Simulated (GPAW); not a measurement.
# Bands by layer and vacuum level of bilayer T-TaS2, part 3 of 3

How far below the vacuum do the levels of bilayer T-TaS2 lie, and where along the normal do they sit? The plain 1×1 cell leaves out the charge-density wave that the real sheet forms. Spin–orbit coupling is left out of the bands unless a step names it.

GPAW 26.7.0; DFT, PBEsol, PAW datasets of GPAW, plane waves, scalar-relativistic.

So far, work function, upper face (eV): step 3 (relaxing the atoms) 5.10.

### 4. Bands by layer

The main run: bands along the zone's path, each state's share in the top and middle regions, the DOS and the planar potential.

Contents of run.py:

```python
import json
import numpy as np
from ase import Atoms
from ase.parallel import paropen
from gpaw import GPAW, PW, FermiDirac, Mixer, MixerDif, setup_paths

setup_paths.insert(0, '.')
atoms = Atoms(['S', 'Ta', 'S', 'S', 'Ta', 'S'],
              cell=[[3.35, 0.0, 0.0], [-1.675, 2.901185, 0.0], [0.0, 0.0, 23.79]],
              scaled_positions=[[0.333333, 0.666668, 0.687296], [0.0, -0.0, 0.623182], [0.666666, 0.333333, 0.558986], [0.333334, 0.666667, 0.441014], [-0.0, 0.0, 0.376818], [0.666667, 0.333332, 0.312704]],
              pbc=(True, True, True))
params = dict(mode=PW(420),
              xc='PBEsol',
              kpts={'size': (12, 12, 1), 'gamma': True},
              occupations=FermiDirac(0.02),
              nbands=-8,
              maxiter=200,
              txt='gs.txt',
              mixer=Mixer(0.05, 8, 80))
atoms.calc = calc = GPAW(**params)
atoms.get_potential_energy()
ef = calc.get_fermi_level()
nk, ns = len(calc.get_ibz_k_points()), calc.get_number_of_spins()
out = dict(free=atoms.get_potential_energy(force_consistent=True), ef=ef, nel=calc.get_number_of_electrons(), cell=atoms.cell[:], frac=atoms.get_scaled_positions(wrap=False),
           eig=[[calc.get_eigenvalues(k, s) for k in range(nk)] for s in range(ns)], forces=atoms.get_forces(apply_constraint=False))
out['v'] = calc.get_electrostatic_potential().mean(axis=(0, 1))
out['site_potential'] = calc.get_atomic_electrostatic_potentials()
dos = calc.dos(shift_fermi_level=False)
e = ef + np.arange(-30, 12, 0.05)
out['e'], out['dos'] = e - ef, dos.raw_dos(e, width=0.12)
kpts = [[0.333333, 0.333333, 0.0], [0.316667, 0.316667, 0.0], [0.3, 0.3, 0.0], [0.283333, 0.283333, 0.0], ..., [0.35, 0.3, 0.0]]  # list cut here
bands = calc.fixed_density(kpts=kpts, symmetry='off', txt='bands.txt', convergence={'bands': -2})
out['band_e'] = [[bands.get_eigenvalues(k, s) for k in range(len(kpts))] for s in range(ns)]
bands.write('bands.gpw', mode='all')
with paropen('out.json', 'w') as f:
    json.dump(out, f, default=lambda a: a.tolist())
```

Command:

```
gpaw-setup -f PBEsol S > setup.log
gpaw-setup -f PBEsol Ta > setup.log
OMP_NUM_THREADS=1 mpirun -n 4 gpaw python run.py > run.log
```

Numbers of over 12 decimals in the logs are rounded to 6 here.

Output:

```text
__  _  _
 | _ |_)|_||  |
 |__||  | ||/\| - 26.7.0

units:  Angstrom and eV
cores:  4
OpenMP: True

Versions:

Paths:

Git-hashes:

OMP_NUM_THREADS: 1

Environment variables:
  GPAW_CPUPY:          False
  GPAW_DEBUG:          False
  GPAW_MPI_BACKEND:    cgpaw
  GPAW_MPI_OPTIONS:    None
  GPAW_NO_C_EXTENSION: False
  GPAW_NO_GPU_MPI:     False
  GPAW_TRACE:          False
  GPAW_USE_GPUS:       False

Input parameters:
  mode=PW(ecut=420.0),
  kpts=MonkhorstPack(size=(12, 12, 1), gamma=True),
  maxiter=200,
  mixer=Pulay(name='pulay', nmaxold=8, beta=0.05, weight=80, sigma=0.015, g_ss=None),
  nbands=-8,
  occupations=Occupations(name='fermi-dirac', width=0.02, fixmagmom=False),
  xc=XC(name='PBEsol')

Diagonalizing LCAO Hamiltonian
Converting LCAO to pw mode

         S

       Ta
            S

         S

       Ta

            S

Atoms  # Å, Bohr magnetons
|   | symbol |         x |        y |         z |    initial magnetic moments |
|---|--------|-----------|----------|-----------|-----------------------------|
| 0 |      S | -0.000003 | 1.934127 | 16.350772 | ( 0.0000,  0.0000,  0.0000) |
| 1 |     Ta |  0.000000 | 0.000000 | 14.825500 | ( 0.0000,  0.0000,  0.0000) |
| 2 |      S |  1.674998 | 0.967061 | 13.298277 | ( 0.0000,  0.0000,  0.0000) |
| 3 |      S |  0.000002 | 1.934124 | 10.491723 | ( 0.0000,  0.0000,  0.0000) |
| 4 |     Ta |  0.000000 | 0.000000 |  8.964500 | ( 0.0000,  0.0000,  0.0000) |
| 5 |      S |  1.675003 | 0.967058 |  7.439228 | ( 0.0000,  0.0000,  0.0000) |

Unit cell  # Å
| periodic |         x |        y |         z |   lengths |     angles |
|----------|-----------|----------|-----------|-----------|------------|
|      yes |  3.350000 | 0.000000 |  0.000000 |  3.350000 |  90.000000 |
|      yes | -1.675000 | 2.901185 |  0.000000 |  3.350000 |  90.000000 |
|      yes |  0.000000 | 0.000000 | 23.790000 | 23.790000 | 120.000001 |

Number of symmetries: 2
Symmetry operations  # r_c * U_cc + t_c -> r_c
|   | kind |            matrix            |
|---|------|------------------------------|
| 0 |  E   |  1, 0, 0,  0, 1, 0,  0, 0, 1 |
| 1 |  i   | -1, 0, 0,  0,-1, 0,  0, 0,-1 |

BZ-sampling:
  Number of BZ points: 144
  Number of IBZ points: 74

  Monkhorst-Pack size: [12, 12, 1]
  Monkhorst-Pack shift: [0.041667, 0.041667, 0.0]

K-points  # in reciprocal-cell coordinates
|     |                                coordinates |     weight |
|-----|--------------------------------------------|------------|
|   0 | ( -0.00000000,  -0.00000000,   0.00000000) | 0.00694444 |
|   1 | ( -0.00000000,   0.08333333,   0.00000000) | 0.01388889 |
|   2 | ( -0.00000000,   0.16666667,   0.00000000) | 0.01388889 |
|   3 | ( -0.00000000,   0.25000000,   0.00000000) | 0.01388889 |
|   4 | ( -0.00000000,   0.33333333,   0.00000000) | 0.01388889 |
|   5 | ( -0.00000000,   0.41666667,   0.00000000) | 0.01388889 |
|   6 | ( -0.00000000,   0.50000000,   0.00000000) | 0.00694444 |
|   7 | (  0.08333333,  -0.41666667,   0.00000000) | 0.01388889 |
|   8 | (  0.08333333,  -0.33333333,   0.00000000) | 0.01388889 |
|   9 | (  0.08333333,  -0.25000000,   0.00000000) | 0.01388889 |
| ... |                                            |            |
|  73 | (  0.50000000,   0.50000000,   0.00000000) | 0.00694444 |

Plane wave coefficients: 4567
Cutoff: 420.0 eV

Spin-components: 1 (collinear spins)
Bands:           33
Projectors:      32
Spin-degeneracy: 2
Datatype:        complex128

  Storage: CPU
  Wave functions: 178_441_824 bytes (44_610_456 per core)
  Projectors: 140_590_528 bytes (35_147_632 per core)

Parallelization:
  kpt:    4
  domain: 1
  band:   1

Density:
  Valence electrons: 50.0
  Components: 1
  Grid points: [ 16  16 120]
  Charge: 0.0  # |e|

Potential:
  Grid points: [ 16  16 120]

species:
  S:
    name:    Sulfur
    Z:       16.0
    valence: 6
    core:    10
    charge:  0.0  # [|e|]
    compensation charges:
      type: gauss
      rc: 0.24  # [Å]
      lmax: 2
    cutoffs:
      filter: 1.77  # [Å]
      core: 1.66  # [Å]
    projectors
    | kind |    occ | energy [eV] | rcut [Å] |
    |------|--------|-------------|----------|
    |   3s |  2.000 |     -17.192 |    0.974 |
    |   3p |  4.000 |      -6.978 |    0.979 |
    |    s |        |      10.020 |    0.974 |
    |    p |        |      20.234 |    0.979 |
    |    d |        |       0.000 |    0.900 |

    Using partial waves for S as LCAO basis

  Ta:
    name:    Tantalum
    Z:       73.0
    valence: 13
    core:    60
    charge:  0.0  # [|e|]
    compensation charges:
      type: gauss
      rc: 0.42  # [Å]
      lmax: 2
    cutoffs:
      filter: 2.36  # [Å]
      core: 3.45  # [Å]
    projectors
    | kind |    occ | energy [eV] | rcut [Å] |
    |------|--------|-------------|----------|
    |   5s |  2.000 |     -72.818 |    1.365 |
    |   6s |  2.000 |      -5.457 |    1.365 |
    |   5p |  6.000 |     -39.444 |    1.349 |
    |   6p |  0.000 |      -1.369 |    1.349 |
    |   5d |  3.000 |      -3.632 |    1.307 |
    |    d |        |      23.579 |    1.307 |

    Using partial waves for Ta as LCAO basis

Reference energy: -891453.077937  # eV

eigensolver:
  PPCG
  Converge bands: occupied
  niter=2

density mixing:
  Pulay-Mixer
  Linear mixing parameters: 0.05
  Old densities: 8
  Fourier metric: weight=80, sigma=0.015

occupation numbers:
  Fermi-Dirac:
    width: 0.0200  # eV

poisson solver:
  ecut: 3360.0  # eV

xc functional:
  name: PBEsol with 2 nearest neighbor stencil

Initialization done in: 3.545 s

convergence criteria:
- Maximum [total energy] change in last 3 cyles: 0.0005 eV / valence electron
- Maximum integral of absolute [dens]ity change: 0.0001 electrons / valence electron
- Maximum integral of absolute [eigenst]ate change: 4e-08 eV^2 / valence electron
maximum number of iterations: 200

SCF iterations
|iter     |     time |      energy | eigst |  dens |
|---------|----------|-------------|-------|-------|
|iter:   1|       0s |  -46.026657 | +0.26 |       |
|iter:   2|       2s |  -45.887678 | -1.25 | -1.12 |
|iter:   3|       4s |  -45.253176 | -1.31 | -1.18 |
|iter:   4|       6s |  -45.118957 | -1.85 | -1.40 |
|iter:   5|       8s |  -45.072358 | -2.01 | -1.55 |
|iter:   6|      10s |  -45.106233 | -2.15 | -1.76 |
|iter:   7|      12s |  -45.070038 | -2.24 | -1.91 |
|iter:   8|      14s |  -45.070893 | -3.30 | -2.17 |
|iter:   9|      16s |  -45.070852c| -4.56 | -2.77 |
|iter:  10|      18s |  -45.070674c| -4.25 | -2.79 |
|iter:  11|      20s |  -45.070366c| -4.28 | -2.97 |
|iter:  12|      22s |  -45.070375c| -5.41 | -3.61 |
|iter:  13|      24s |  -45.070369c| -5.88 | -3.73 |
|iter:  14|      26s |  -45.070373c| -6.30 | -3.98 |
|iter:  15|      28s |  -45.070372c| -6.78 | -4.13c|
|iter:  16|      30s |  -45.070372c| -7.18 | -4.22c|
|iter:  17|      32s |  -45.070372c| -7.13 | -4.28c|
|iter:  18|      33s |  -45.070372c| -7.51c| -4.92c|

Converged in 18 steps
SCF loop duration: 35.018 s (1.945 s/step)
Energy contributions relative to reference atoms: (reference = -891453.077937)

Energy contributions:
  Kinetic:          34.766462
  Coulomb:         -39.242342
  Zero:             -0.320614
  External:          0.000000
  Xc:              -40.271894
  Entropy:          -0.003969
  Spinorbit:         0.000000
  ----------------------------
  Free energy:     -45.072356
  Extrapolated:    -45.070372

dipole moment: (-12.048236, -20.868156, -0.000023)  # |e|*Ang

Fermi level: 1.295
Eigenvalues  # (at kpt = [-0.000, -0.000, 0.000])
| band index |      eig [eV] | occ [0-2] |
|------------|---------------|-----------|
|          0 |       -67.302 |     2.000 |
|        ... |               |           |
|         16 |        -2.528 |     2.000 |
|         17 |        -2.528 |     2.000 |
|         18 |        -1.846 |     2.000 |
|         19 |        -0.644 |     2.000 |
|         20 |         0.556 |     2.000 |
|         21 |         0.556 |     2.000 |
|         22 |         0.648 |     2.000 |
|         23 |         0.648 |     2.000 |
|         24 |         1.402 |     0.009 |
|         25 |         1.402 |     0.009 |
|         26 |         1.419 |     0.004 |
|         27 |         1.419 |     0.004 |
|         28 |         1.552 |     0.000 |
|         29 |         2.137 |     0.000 |
|         30 |         5.233 |     0.000 |
|         31 |         5.233 |     0.000 |
|         32 |         5.477 |     0.000 |

No gap
No difference between direct/indirect transitions

Forces  # eV/Ang
|        x |        y |        z |
|----------|----------|----------|
|  0.00002 | -0.00002 |  0.04503 |  # S    0
| -0.00002 |  0.00001 | -0.06416 |  # Ta   1
|  0.00000 |  0.00001 |  0.04243 |  # S    2
| -0.00000 | -0.00001 | -0.04243 |  # S    3
|  0.00002 | -0.00001 |  0.06416 |  # Ta   4
| -0.00002 |  0.00002 | -0.04503 |  # S    5

Force computation time: 0.282  # s

timing:  # [seconds]
  Total:  78.592  # ━━━━━━━━━━━━━━━━━━━━━━━━━━━━━━━━━━━━━━━━━━━━━━━━━━━━━━━━━
  Init:    3.269  # ━━╸
  SCF:    35.018  # ━━━━━━━━━━━━━━━━━━━━━━━━━╸
  Forces:  0.282  #

Max RSS: 362.750  # MiB
```

Run time: 80 s. Hardware: 4 MPI ranks of Intel Xeon 6975P-C (Granite Rapids), shared host.

Numbers from this step:

```
free energy               : -45.07 eV
Fermi energy              : 1.295 eV
work function, upper face : 5.154 eV
work function, lower face : 5.154 eV
DOS at the Fermi level    : 3.014 states/eV/cell
```

A(k,E), total over k along the path and E. Zero: Fermi level.

Ten even steps from '0' (0.0 eV⁻¹) to '9' (7.5 eV⁻¹), each cell a mean:
```
001222111100000121000012200000
002443100000000000001343443000
131001220000000000146532345631
631000012100000024641000000256
664322111221012463100000000025
013554344553236410000000000220
000013344459995310000000002100
000000000001210133200000021000
000000000016762000233222310000
000000001253025420001122000000
000001333542224456543343100000
000133124510001422333222420000
113310344112121120012111254321
864237631111211144222222124368
456873133357775324345655556764
014322422331002322322234433410
342125543100000123432233333243
964465322100000122332210011359
134310012112221112123000000231
000000000121112100001321133100
000000000000000000000023210000
000000000000000000000000000000
```
Columns: k along the path (Å⁻¹) from 0 to 2.96; rows upwards: E (eV) from -7.7 to 3.49.

A(k,E), top over k along the path and E. Zero: Fermi level.

Ten even steps from '_' (0.01 eV⁻¹) to '@' (2.95 eV⁻¹), each cell a mean:
```
____..::::::........__________......________..--::__________
____--====--..__________________________..--++====++--______
..--::____..--::____________________..==**++------==++**--..
**--..________..::..____________::==**==..____________::++**
****==--::........::::______..--++--..__________________::++
__..--====------====++::::::++==______________________::::__
________..::------==++@@@@@@==--..__________________::..____
______________________..::..__..----..____________::..______
______________________==++==..______::----::::..::..________
________________..::==::__..==--..______....::::____________
____________::::::==--......----======--::::::::..__________
________::::....----..______..--..::::::::::::::--::________
__..::::..__::----..............::____............==--::..__
##++--..::++==::................----::..............--::++##
--==++##**::..::----==**##**==--::--::--============++**==--
__..--::::::--::..::--..____::--::..--::::::--------::--..__
::--....::++++==::..__________..::------::::::::::::::::--::
##==----==--::::::..__________..::::::::......______..::--##
__::::::..____........::::::..........::::____________::::..
__________________..............________..::......::::..____
____________________________________________..::::..________
____________________________________________________________
```
Columns: k along the path (Å⁻¹) from 0 to 2.96; rows upwards: E (eV) from -7.7 to 3.49.

A(k,E), middle over k along the path and E. Zero: Fermi level.

Ten even steps from '0' (0.01 eV⁻¹) to '9' (3.08 eV⁻¹), each cell a mean:
```
000111111100000111000000000000
000011000000000000000110011000
010000110000000000122100011210
310000011100000012320000000023
232211101221012332000000000012
001332233332223200000000000110
000001222235553210000000001100
000000000001210122100000021000
000000000006861000122222200000
000000001253025310000111000000
000001233441114345543343100000
000133124510001422333222420000
013310243111111120012111153311
753236531101110133221211113357
445773123234553224335554445654
013321321220001211211133333410
232113321000000012221223332232
953355311000000011232210011249
134310011001110012122000000231
000000000111111100001321123100
000000000000000000000012210000
000000000000000000000000000000
```
Columns: k along the path (Å⁻¹) from 0 to 2.96; rows upwards: E (eV) from -7.7 to 3.49.

Peaks of A(k,E) at the labelled points: for each region the eleven nearest the zero at most, each over 6 % of that point's highest, and the highest may be left out; weight and spread sum the levels within three half widths or 0.3 eV, so near peaks share levels. Peaks of the spectral function, the first 40 of 68 rows:

```csv
point,weight on,E (eV),A (1/eV),weight near the peak,rms spread of levels (eV)
K,total,-5.38,12.57,6,0.104
K,total,-3.62,11.99,5,0.067
K,total,-3.28,4.846,3,0.115
K,total,1.44,11.91,4,0.032
K,total,1.86,7.018,2,0
K,top,-5.28,4.124,1.826,0.106
K,top,-3.62,3.81,1.658,0.068
K,top,1.42,4.817,1.618,0.032
K,top,1.86,2.728,0.775,0
K,middle,-5.4,6.029,2.348,0.078
K,middle,-3.64,4.43,1.684,0.063
K,middle,-3.28,2.088,0.981,0.122
K,middle,1.44,2.328,0.763,0.03
K,middle,1.86,1.562,0.45,0
Γ,total,-6.66,3.264,1,0
Γ,total,-5.92,3.263,1,0
Γ,total,-3.84,12.65,4,0.01
Γ,total,-3.14,3.51,1,0
Γ,total,-1.94,3.367,1,0
Γ,total,-0.7,10.76,4,0.046
Γ,total,0.12,14,5,0.057
Γ,total,0.84,3.582,1,0
Γ,top,-6.66,1.083,0.331,0
Γ,top,-5.92,1.275,0.392,0
Γ,top,-3.84,4.61,1.459,0.01
Γ,top,-3.14,1.135,0.32,0
Γ,top,-1.94,1.13,0.336,0
Γ,top,-0.7,2.952,1.085,0.046
Γ,top,0.12,5.722,2.018,0.054
Γ,top,0.84,1.028,0.275,0
Γ,middle,-6.66,1.098,0.339,0
Γ,middle,-5.92,0.712,0.215,0
Γ,middle,-3.84,3.428,1.081,0.01
Γ,middle,-3.14,1.239,0.36,0
Γ,middle,-1.94,1.106,0.327,0
Γ,middle,-0.7,4.855,1.829,0.046
Γ,middle,0.12,2.554,0.964,0.066
Γ,middle,0.84,1.525,0.449,0
M,total,-4.28,6.431,2,0.03
M,total,-3.88,5.807,2,0.045
```

The planar mean, electrostatic potential oscillates, so the rows of the table below give means over windows of 1 Å about each position, cut where the curve ends. Its maxima inside the range that stand out by 2 % of the span (Å: eV): 8.1: -6.81, 9.8: -6.79, 11.9: 4.16, 14.0: -6.79, 15.7: -6.81. Its minima: 7.4: -17.0, 8.9: -21.1, 10.5: -17.0, 13.3: -17.0, 14.9: -21.1, 16.4: -17.0.

From the Fermi level. The planar mean, electrostatic potential by z; means over each step:

```
z (Å)  planar mean, electrostatic potential (eV)
    0                                       5.15
    1                                       5.15
    2                                       5.15
    3                                       5.15
    4                                       5.15
    5                                       5.12
    6                                       4.45
    7                                      -6.48
    8                                      -10.1
    9                                      -17.4
   10                                      -10.5
   11                                      -5.18
   12                                       3.52
   13                                      -9.04
   14                                      -9.97
   15                                      -16.7
   16                                      -11.3
   17                                      -2.39
   18                                       4.79
   19                                       5.14
   20                                       5.15
   21                                       5.15
   22                                       5.15
   23                                       5.15
```

The DOS has structure finer than the step of the table below, so its rows give means over 1 eV, whole bins alone (the curve runs from -16.1 to 3.05 eV). Peaks (eV: height): -13.1: 9.04, -5.2: 7.19, -3.9: 12.3, -2.5: 7.43, 0.1: 3.82, 2.4: 5.18, 2.8: 5.28.

DOS against E, zero at the Fermi level; means over each step:

E (eV), DOS (states/eV/cell) and a bar:
```
      -15        0.3 #
      -14        1.3 ######
      -13        6.2 ##########################
      -12        0.2 #
      -11        0.0 
      -10        0.0 
       -9        0.0 
       -8        0.0 
       -7        0.6 ##
       -6        2.9 ############
       -5        5.0 #####################
       -4        7.2 ##############################
       -3        4.3 ##################
       -2        3.6 ###############
       -1        1.2 #####
        0        2.6 ###########
        1        2.9 ############
        2        3.6 ###############
```

Electrostatic potential energy averaged over the atom's compensation charge by atom:

```
atom  electrostatic potential energy averaged over the atom's compensation charge (eV)
  S1                                                                              -186
 Ta2                                                                               -91
  S3                                                                              -186
  S4                                                                              -186
 Ta5                                                                               -91
  S6                                                                              -186
```

States with weight above 0.08 nearest the zero at K of the zone, within the window kept, -6.8 to 3.5 eV (levels that the program groups as degenerate share a row):

```csv
E (eV),"weight, total","weight, top","weight, middle"
-5.36,1.00,0.32,0.37
-5.27,2.00,0.98,0.05
-3.66,2.00,0.60,0.80
-3.62,1.00,0.30,0.40
-3.51,2.00,0.76,0.48
-3.27,1.00,0.25,0.50
1.38,1.00,0.43,0.14
1.41,1.00,0.43,0.14
1.46,2.00,0.76,0.48
1.85,2.00,0.78,0.45
```

States with weight above 0.08 nearest the zero at Γ of the zone, within the window kept, -6.8 to 3.5 eV (levels that the program groups as degenerate share a row):

```csv
E (eV),"weight, total","weight, top","weight, middle"
-3.84,2.00,0.72,0.55
-3.82,2.00,0.74,0.53
-3.14,1.00,0.32,0.36
-1.94,1.00,0.34,0.33
-0.74,2.00,0.54,0.92
-0.65,2.00,0.55,0.91
0.11,2.00,0.83,0.33
0.12,2.00,0.83,0.33
0.26,1.00,0.35,0.30
0.84,1.00,0.28,0.45
```

States with weight above 0.08 nearest the zero at M of the zone, within the window kept, -6.8 to 3.5 eV (levels that the program groups as degenerate share a row):

| E (eV) | weight, total | weight, top | weight, middle |
| --- | --- | --- | --- |
| -3.15 | 1.00 | 0.34 | 0.32 |
| -2.47 | 1.00 | 0.34 | 0.33 |
| -2.02 | 1.00 | 0.29 | 0.41 |
| -1.84 | 1.00 | 0.28 | 0.44 |
| -1.20 | 1.00 | 0.39 | 0.23 |
| -0.96 | 1.00 | 0.30 | 0.40 |
| 2.51 | 1.00 | 0.48 | 0.05 |
| 2.51 | 1.00 | 0.48 | 0.05 |
| 3.08 | 1.00 | 0.44 | 0.11 |
| 3.09 | 1.00 | 0.44 | 0.12 |

The largest force component on a free atom is 0.064 eV/Å, so the geometry isn't quite at rest for these settings. The work function differs by 0.06 eV from that of the relaxation's coarser mesh, a measure of the mesh error.

### 5. Results

```yaml
work_function: 5.15 eV
```

The Fermi level of bilayer T-TaS2 lies 5.15 eV below the vacuum. The run has no spin polarisation and ends without a clear gap; magnetic or distorted states weren't searched for. This material forms a charge-density wave below an ordering temperature, which the 1×1 cell can't hold. The k-mesh is coarse for a metal, so the DOS at the Fermi level and fine peaks carry mesh artefacts. The in-plane lattice is the parent's, not this functional's own. Small or evenly spaced maxima in the DOS and spectra can be ripples of the k-mesh. Spin–orbit coupling is left out, which matters for the heavy atoms here.

[Logs are printed without paths, hosts, clocks, repeated set-up lines and the standing remarks that a program may print on its own settings, such as how far it seeks lower states.]

[Hosts, paths, dates, database ids (printed as entryN), source tags and the programs' standing remarks are cut or masked in the printed files.]

[Maps of the electrostatic potential energy from the unnamed code leave out the sawtooth potential of an applied field or a dipole correction, so their vacuum need not be flat; work functions include it.]
